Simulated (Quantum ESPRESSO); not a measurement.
# Magnetic state of Mn2P from several starts

Wanted: the moments of Mn2P and the energy of each order that was tried.

Main program and level: Quantum ESPRESSO 7.5; PBE; plane waves with GBRV 1.5 PBE potentials, no spin-orbit coupling.

### Step 1. The structure

The structure is hexagonal, space group P-62m (No. 189). Conventional cell: a = 6.074 Å, b = 6.074 Å, c = 3.454 Å, α = 90.00°, β = 90.00°, γ = 120.00°. Mn has 5 P at 2.46 to 2.53 Å and 2 Mn at 2.69 Å nearest. Nearest to Mn lie 4 P at 2.30 to 2.32 Å and 4 Mn at 2.68 to 2.69 Å. Nearest to P lie 9 Mn at 2.32 to 2.46 Å. P has 9 Mn at 2.30 to 2.53 Å nearest. Farther neighbours are not listed.

The cell comes from the Crystallography Open Database.

### Step 2. Run 1, typed as ferro ++++++

The signs are those of the starting moments on the seeded atoms, the atoms that are given a moment.

The input, pw.in:

```
&CONTROL
  calculation = 'scf'
  prefix = 'pwscf'
  outdir = './tmp'
  pseudo_dir = './pseudo'
  disk_io = 'nowf'
/
&SYSTEM
  ibrav = 0
  celldm(1) = 8
  nat = 9
  ntyp = 2
  ecutwfc = 40
  ecutrho = 280
  nbnd = 77
  occupations = 'smearing'
  smearing = 'fd'
  degauss = 0.00367493
  nspin = 2
  starting_magnetization(1) = 0.2333
  starting_magnetization(2) = 0
/
&ELECTRONS
  conv_thr = 1.8d-08
  electron_maxstep = 150
  mixing_beta = 0.3
/
ATOMIC_SPECIES
Mn     54.9380 mn_pbe_v1.5.uspp.F.UPF
P      30.9738 p_pbe_v1.5.uspp.F.UPF
CELL_PARAMETERS alat
   1.4347745601221    0.0000000000000    0.0000000000000
  -0.7173872800611    1.2425512177725    0.0000000000000
   0.0000000000000    0.0000000000000    0.8158892543072
ATOMIC_POSITIONS crystal
Mn      0.5943000000    0.0000000000    0.5000000000
Mn      0.4057000000    0.4057000000    0.5000000000
Mn      0.0000000000    0.5943000000    0.5000000000
Mn      0.2546000000    0.0000000000    0.0000000000
Mn      0.7454000000    0.7454000000    0.0000000000
Mn      0.0000000000    0.2546000000    0.0000000000
P       0.0000000000    0.0000000000    0.5000000000
P       0.3333333333    0.6666666667    0.0000000000
P       0.6666666667    0.3333333333    0.0000000000
K_POINTS automatic
6 6 10 0 0 0
```

On the command line:

```
OMP_NUM_THREADS=1 mpirun -n 4 pw.x -nk 4 -in pw.in > pw.out
```

The log of the run:

```text
Program PWSCF v.7.5 starts

     Message from routine setup:
     using ibrav=0 with symmetry is DISCOURAGED, use correct ibrav instead

     K-points division:     npool     =       4
     Subspace diagonalization in iterative solution of the eigenvalue problem:

     G-vector sticks info
     --------------------
     sticks:   dense  smooth     PW     G-vecs:    dense   smooth      PW
     Sum        2539    1459    433                58865    25389    4155

     Using Slab Decomposition

     bravais-lattice index     =            0
     lattice parameter (alat)  =       8.0000  a.u.
     unit-cell volume          =     744.7305 (a.u.)^3
     number of atoms/cell      =            9
     number of atomic types    =            2
     number of electrons       =       105.00
     number of Kohn-Sham states=           77
     kinetic-energy cutoff     =      40.0000  Ry
     charge density cutoff     =     280.0000  Ry
     scf convergence threshold =      1.8E-08
     mixing beta               =       0.3000
     number of iterations used =            8  plain     mixing
     Exchange-correlation=  SLA  PW   PBX  PBC
                           (   1   4   3   4   0   0   0)

     celldm(1)=   8.000000  celldm(2)=   0.000000  celldm(3)=   0.000000
     celldm(4)=   0.000000  celldm(5)=   0.000000  celldm(6)=   0.000000

     crystal axes: (cart. coord. in units of alat)
               a(1) = (   1.434775   0.000000   0.000000 )
               a(2) = (  -0.717387   1.242551   0.000000 )
               a(3) = (   0.000000   0.000000   0.815889 )

     reciprocal axes: (cart. coord. in units 2 pi/alat)
               b(1) = (  0.696974  0.402398 -0.000000 )
               b(2) = (  0.000000  0.804796  0.000000 )
               b(3) = (  0.000000 -0.000000  1.225657 )

     PseudoPot. # 1 for Mn read from file:
     mn_pbe_v1.5.uspp.F.UPF
     Pseudo is Ultrasoft + core correction, Zval = 15.0
     Generated by new atomic code, or converted to UPF format
     Using radial grid of  859 points,  6 beta functions with:
                l(1) =   0
                l(2) =   0
                l(3) =   1
                l(4) =   1
                l(5) =   2
                l(6) =   2
     Q(r) pseudized with  8 coefficients,  rinner =    0.950   0.950   0.950
                                                       0.950   0.950

     PseudoPot. # 2 for P  read from file:
     p_pbe_v1.5.uspp.F.UPF
     Pseudo is Ultrasoft + core correction, Zval =  5.0
     Generated by new atomic code, or converted to UPF format
     Using radial grid of  903 points,  6 beta functions with:
                l(1) =   0
                l(2) =   0
                l(3) =   1
                l(4) =   1
                l(5) =   2
                l(6) =   2
     Q(r) pseudized with  8 coefficients,  rinner =    1.300   1.300   1.300
                                                       1.300   1.300

     atomic species   valence    mass     pseudopotential
     Mn               15.00    54.93800     Mn( 1.00)
     P                 5.00    30.97380     P ( 1.00)

     Starting magnetic structure
     atomic species   magnetization
     Mn              0.233
     P               0.000

     12 Sym. Ops. (no inversion) found

   Cartesian axes

     site n.     atom                  positions (alat units)
         1        Mn     tau(   1) = (   0.8526865   0.0000000   0.4079446  )
         2        Mn     tau(   2) = (   0.2910440   0.5041030   0.4079446  )
         3        Mn     tau(   3) = (  -0.4263433   0.7384482   0.4079446  )
         4        Mn     tau(   4) = (   0.3652936   0.0000000   0.0000000  )
         5        Mn     tau(   5) = (   0.5347405   0.9261977   0.0000000  )
         6        Mn     tau(   6) = (  -0.1826468   0.3163535   0.0000000  )
         7        P      tau(   7) = (   0.0000000   0.0000000   0.4079446  )
         8        P      tau(   8) = (  -0.0000000   0.8283675   0.0000000  )
         9        P      tau(   9) = (   0.7173873   0.4141837   0.0000000  )

     number of k points=    42  Fermi-Dirac smearing, width (Ry)=  0.0037
                       cart. coord. in units 2pi/alat
        k(    1) = (   0.0000000   0.0000000   0.0000000), wk =   0.0027778
        k(    2) = (   0.0000000   0.0000000   0.1225657), wk =   0.0055556
        k(    3) = (   0.0000000   0.0000000   0.2451313), wk =   0.0055556
        k(    4) = (   0.0000000   0.0000000   0.3676970), wk =   0.0055556
        k(    5) = (   0.0000000   0.0000000   0.4902626), wk =   0.0055556
        [... 37 further k-points ...]

     Dense  grid:    58865 G-vectors     FFT dimensions: (  64,  64,  36)

     Smooth grid:    25389 G-vectors     FFT dimensions: (  48,  48,  27)

     Check: negative core charge=   -0.000055
     Generating pointlists ...
     new r_m :   0.2242 (alat units)  1.7939 (a.u.) for type    1
     new r_m :   0.2242 (alat units)  1.7939 (a.u.) for type    2

     Initial potential from superposition of free atoms

     starting charge     101.9990, renormalised to     105.0000
     Starting wfcs are   90 randomized atomic wfcs

     Self-consistent Calculation

     iteration #  1     ecut=    40.00 Ry     beta= 0.30
     Davidson diagonalization with overlap
     ethr =  1.00E-02,  avg # of iterations =  4.2

     total energy              =   -1312.03180006 Ry
     estimated scf accuracy    <       8.30560312 Ry

     total magnetization       =    12.22 Bohr mag/cell
     absolute magnetization    =    12.99 Bohr mag/cell

     iteration #  2     ecut=    40.00 Ry     beta= 0.30
     Davidson diagonalization with overlap
     ethr =  7.91E-03,  avg # of iterations =  2.3

     total energy              =   -1313.60580612 Ry
     estimated scf accuracy    <       2.26294313 Ry

     total magnetization       =    15.37 Bohr mag/cell
     absolute magnetization    =    16.23 Bohr mag/cell

     iteration #  3     ecut=    40.00 Ry     beta= 0.30
     Davidson diagonalization with overlap
     ethr =  2.16E-03,  avg # of iterations =  2.0

     total energy              =   -1313.58906374 Ry
     estimated scf accuracy    <       9.65813646 Ry

     total magnetization       =    11.48 Bohr mag/cell
     absolute magnetization    =    12.61 Bohr mag/cell

     [... further iterations left out ...]

     iteration # 20     ecut=    40.00 Ry     beta= 0.30
     Davidson diagonalization with overlap
     ethr =  1.40E-10,  avg # of iterations =  3.8

     total energy              =   -1314.12422691 Ry
     estimated scf accuracy    <       0.00000010 Ry

     total magnetization       =    12.86 Bohr mag/cell
     absolute magnetization    =    13.70 Bohr mag/cell

     iteration # 21     ecut=    40.00 Ry     beta= 0.30
     Davidson diagonalization with overlap
     ethr =  9.55E-11,  avg # of iterations =  3.4

     total energy              =   -1314.12422816 Ry
     estimated scf accuracy    <       0.00000006 Ry

     total magnetization       =    12.85 Bohr mag/cell
     absolute magnetization    =    13.69 Bohr mag/cell

     iteration # 22     ecut=    40.00 Ry     beta= 0.30
     Davidson diagonalization with overlap
     ethr =  5.29E-11,  avg # of iterations =  2.2

     total energy              =   -1314.12422771 Ry
     estimated scf accuracy    <       0.00000002 Ry

     total magnetization       =    12.85 Bohr mag/cell
     absolute magnetization    =    13.69 Bohr mag/cell

     iteration # 23     ecut=    40.00 Ry     beta= 0.30
     Davidson diagonalization with overlap
     ethr =  2.36E-11,  avg # of iterations =  4.2

     Magnetic moment per site  (integrated on atomic sphere of radius R)
     atom   1 (R=0.224)  charge= 12.8455  magn=  2.7306
     atom   2 (R=0.224)  charge= 12.8455  magn=  2.7306
     atom   3 (R=0.224)  charge= 12.8455  magn=  2.7306
     atom   4 (R=0.224)  charge= 12.9889  magn=  1.4050
     atom   5 (R=0.224)  charge= 12.9889  magn=  1.4050
     atom   6 (R=0.224)  charge= 12.9889  magn=  1.4050
     atom   7 (R=0.224)  charge=  2.8390  magn= -0.0648
     atom   8 (R=0.224)  charge=  2.7645  magn= -0.0890
     atom   9 (R=0.224)  charge=  2.7645  magn= -0.0890

     End of self-consistent calculation

     [... lines left out ...]
     the Fermi energy is    16.2286 ev

!    total energy              =   -1314.12422852 Ry
     estimated scf accuracy    <       0.00000001 Ry
     smearing contrib. (-TS)   =      -0.00649041 Ry
     internal energy E=F+TS    =   -1314.11773811 Ry

     The total energy is F=E-TS. E is the sum of the following terms:
     one-electron contribution =    -616.80199099 Ry
     hartree contribution      =     365.58028250 Ry
     xc contribution           =    -177.97645978 Ry
     ewald contribution        =    -884.91956984 Ry

     total magnetization       =    12.84 Bohr mag/cell
     absolute magnetization    =    13.68 Bohr mag/cell

     convergence has been achieved in  23 iterations

=------------------------------------------------------------------------------=
   JOB DONE.
=------------------------------------------------------------------------------=
```

Wall time 2.4 min (4 MPI ranks of Intel Xeon 6975P-C (Granite Rapids), shared host); peak memory 0.87 GiB.

Spin moment in the atom's sphere by atom:

```tsv
atom	spin moment in the atom's sphere (μB)
Mn1	2.73
Mn2	2.73
Mn3	2.73
Mn4	1.41
Mn5	1.41
Mn6	1.41
P7	-0.06
P8	-0.09
P9	-0.09
```

This step gave:

- smearing term TS: 0.08831 eV
- magnetization: 12.84 μB
- absolute magnetization: 13.68 μB
- final state: ferromagnetic

### Step 3. Run 2 (antiferro ++−−−+)

The input, pw.in:

```
&CONTROL
  calculation = 'scf'
  prefix = 'pwscf'
  outdir = './tmp'
  pseudo_dir = './pseudo'
  disk_io = 'nowf'
/
&SYSTEM
  ibrav = 0
  celldm(1) = 8
  nat = 9
  ntyp = 3
  ecutwfc = 40
  ecutrho = 280
  nbnd = 67
  occupations = 'smearing'
  smearing = 'fd'
  degauss = 0.00367493
  nspin = 2
  starting_magnetization(1) = 0.2333
  starting_magnetization(2) = -0.2333
  starting_magnetization(3) = 0
/
&ELECTRONS
  conv_thr = 1.8d-08
  electron_maxstep = 150
  mixing_beta = 0.3
/
ATOMIC_SPECIES
Mn1    54.9380 mn_pbe_v1.5.uspp.F.UPF
Mn2    54.9380 mn_pbe_v1.5.uspp.F.UPF
P      30.9738 p_pbe_v1.5.uspp.F.UPF
CELL_PARAMETERS alat
   1.4347745601221    0.0000000000000    0.0000000000000
  -0.7173872800611    1.2425512177725    0.0000000000000
   0.0000000000000    0.0000000000000    0.8158892543072
ATOMIC_POSITIONS crystal
Mn1     0.5943000000    0.0000000000    0.5000000000
Mn1     0.4057000000    0.4057000000    0.5000000000
Mn2     0.0000000000    0.5943000000    0.5000000000
Mn2     0.2546000000    0.0000000000    0.0000000000
Mn2     0.7454000000    0.7454000000    0.0000000000
Mn1     0.0000000000    0.2546000000    0.0000000000
P       0.0000000000    0.0000000000    0.5000000000
P       0.3333333333    0.6666666667    0.0000000000
P       0.6666666667    0.3333333333    0.0000000000
K_POINTS automatic
6 6 10 0 0 0
```

The log of the run:

```text
     [... lines left out ...]
Program PWSCF v.7.5 starts
     [... lines left out ...]
     number of atoms/cell      =            9
     [... lines left out ...]
     number of electrons       =       105.00
     number of Kohn-Sham states=           67
     kinetic-energy cutoff     =      40.0000  Ry
     charge density cutoff     =     280.0000  Ry
     scf convergence threshold =      1.8E-08
     [... lines left out ...]
      4 Sym. Ops. (no inversion) found
     [... lines left out ...]
     number of k points=    78  Fermi-Dirac smearing, width (Ry)=  0.0037
     [... lines left out ...]
     iteration # 68     ecut=    40.00 Ry     beta= 0.30
     [... lines left out ...]
[key lines of the parts left out:]
total energy              =   -1314.11941973 Ry
total magnetization       =     2.80 Bohr mag/cell
```

The job ended after 13 min (4 MPI ranks; peak memory 1.1 GiB).

Residual by cycle:

cycle, log10 residual and a bar from the least value:
```
        1        2.0 ##############################
        7       -0.2 ##################
       13       -2.2 #######
       19       -2.7 ####
       25       -3.4 
       31       -3.4 
       37       -3.3 #
       43       -3.3 #
       49       -3.0 ##
       55       -2.0 ########
       61       -3.0 ###
       67       -2.0 ########
```

The run was cut off at its time limit.

After 67 cycles the residual stands at 0.011.

### Step 4. Run 3, typed as antiferro +++−−−

Changes to pw.in since step 3:

```diff
@@ -39,6 +39,6 @@
 Mn1     0.4057000000    0.4057000000    0.5000000000
-Mn2     0.0000000000    0.5943000000    0.5000000000
+Mn1     0.0000000000    0.5943000000    0.5000000000
 Mn2     0.2546000000    0.0000000000    0.0000000000
 Mn2     0.7454000000    0.7454000000    0.0000000000
-Mn1     0.0000000000    0.2546000000    0.0000000000
+Mn2     0.0000000000    0.2546000000    0.0000000000
 P       0.0000000000    0.0000000000    0.5000000000
```

The log of the run:

```text
     [... lines left out ...]
Program PWSCF v.7.5 starts
     [... lines left out ...]
     number of atoms/cell      =            9
     [... lines left out ...]
     number of electrons       =       105.00
     number of Kohn-Sham states=           67
     kinetic-energy cutoff     =      40.0000  Ry
     charge density cutoff     =     280.0000  Ry
     scf convergence threshold =      1.8E-08
     [... lines left out ...]
     12 Sym. Ops. (no inversion) found
     [... lines left out ...]
     number of k points=    42  Fermi-Dirac smearing, width (Ry)=  0.0037
     [... lines left out ...]
     iteration # 55     ecut=    40.00 Ry     beta= 0.30
     [... lines left out ...]
     Magnetic moment per site  (integrated on atomic sphere of radius R)
     atom   1 (R=0.240)  charge= 13.1753  magn=  2.8866
     atom   2 (R=0.240)  charge= 13.1753  magn=  2.8866
     atom   3 (R=0.240)  charge= 13.1753  magn=  2.8866
     atom   4 (R=0.224)  charge= 12.9884  magn= -0.2782
     atom   5 (R=0.224)  charge= 12.9884  magn= -0.2782
     atom   6 (R=0.224)  charge= 12.9884  magn= -0.2782
     atom   7 (R=0.224)  charge=  2.8382  magn= -0.0036
     atom   8 (R=0.224)  charge=  2.7714  magn= -0.0384
     atom   9 (R=0.224)  charge=  2.7714  magn= -0.0384
     [... lines left out ...]
     the Fermi energy is    16.3615 ev
!    total energy              =   -1314.12778923 Ry
     estimated scf accuracy    <          6.7E-09 Ry
     smearing contrib. (-TS)   =      -0.00476560 Ry
     [... lines left out ...]
     total magnetization       =     7.98 Bohr mag/cell
     absolute magnetization    =    10.82 Bohr mag/cell
     convergence has been achieved in  55 iterations
```

Elapsed: 5.7 min, on 4 MPI ranks; peak memory 0.87 GiB.

Spin moment in the atom's sphere by atom:

```tsv
atom	spin moment in the atom's sphere (μB)
Mn1	2.89
Mn2	2.89
Mn3	2.89
Mn4	-0.28
Mn5	-0.28
Mn6	-0.28
P7	0.00
P8	-0.04
P9	-0.04
```

Read from the output:

- smearing term TS: 0.06484 eV
- magnetization: 7.984 μB
- absolute magnetization: 10.81 μB
- final state: ferrimagnetic

### Step 5. Run 4, typed as antiferro ++−+−−

Changes to pw.in since step 4:

```diff
@@ -39,4 +39,4 @@
 Mn1     0.4057000000    0.4057000000    0.5000000000
-Mn1     0.0000000000    0.5943000000    0.5000000000
-Mn2     0.2546000000    0.0000000000    0.0000000000
+Mn2     0.0000000000    0.5943000000    0.5000000000
+Mn1     0.2546000000    0.0000000000    0.0000000000
 Mn2     0.7454000000    0.7454000000    0.0000000000
```

The log of the run:

```text
     [... lines left out ...]
Program PWSCF v.7.5 starts
     [... lines left out ...]
     number of atoms/cell      =            9
     [... lines left out ...]
     number of electrons       =       105.00
     number of Kohn-Sham states=           67
     kinetic-energy cutoff     =      40.0000  Ry
     charge density cutoff     =     280.0000  Ry
     scf convergence threshold =      1.8E-08
     [... lines left out ...]
      2 Sym. Ops. (no inversion) found
     [... lines left out ...]
     number of k points=   120  Fermi-Dirac smearing, width (Ry)=  0.0037
     [... lines left out ...]
     iteration # 39     ecut=    40.00 Ry     beta= 0.30
     [... lines left out ...]
     Magnetic moment per site  (integrated on atomic sphere of radius R)
     atom   1 (R=0.224)  charge= 12.8341  magn=  2.7859
     atom   2 (R=0.224)  charge= 12.8324  magn=  2.7944
     atom   3 (R=0.224)  charge= 12.8346  magn= -2.7400
     atom   4 (R=0.224)  charge= 12.9879  magn=  1.2625
     atom   5 (R=0.224)  charge= 12.9887  magn= -1.0474
     atom   6 (R=0.224)  charge= 12.9917  magn= -1.1268
     atom   7 (R=0.224)  charge=  2.8429  magn=  0.0052
     atom   8 (R=0.224)  charge=  2.7740  magn= -0.0119
     atom   9 (R=0.224)  charge=  2.7731  magn= -0.0096
     [... lines left out ...]
     the Fermi energy is    16.3601 ev
!    total energy              =   -1314.13363290 Ry
     estimated scf accuracy    <       0.00000001 Ry
     smearing contrib. (-TS)   =      -0.00413248 Ry
     [... lines left out ...]
     total magnetization       =     2.03 Bohr mag/cell
     absolute magnetization    =    13.10 Bohr mag/cell
     convergence has been achieved in  39 iterations
```

Wall time 9.3 min (4 MPI ranks); peak memory 1.4 GiB.

Numbers from this step:

| Property | Result |
| --- | --- |
| smearing term TS | 0.05623 eV |
| magnetization | 2.027 μB |
| absolute magnetization | 13.10 μB |
| final state | ferrimagnetic |
| largest moment | 2.794 μB |

(Continued in part 2 of 2.)

[Logs and program files are shortened in this print: banners, set-up blocks, solver, clock and traceback lines can be left out without a mark of their own.]

[Logs are printed without paths, hosts, clocks, repeated set-up lines and the standing remarks that a program may print on its own settings, such as how far it seeks lower states.]

[Hosts, paths, dates, database ids (printed as entryN), source tags and the programs' standing remarks are cut or masked in the printed files.]

[Where a cell is said to come from a database of computed structures, the database is the Materials Project.]
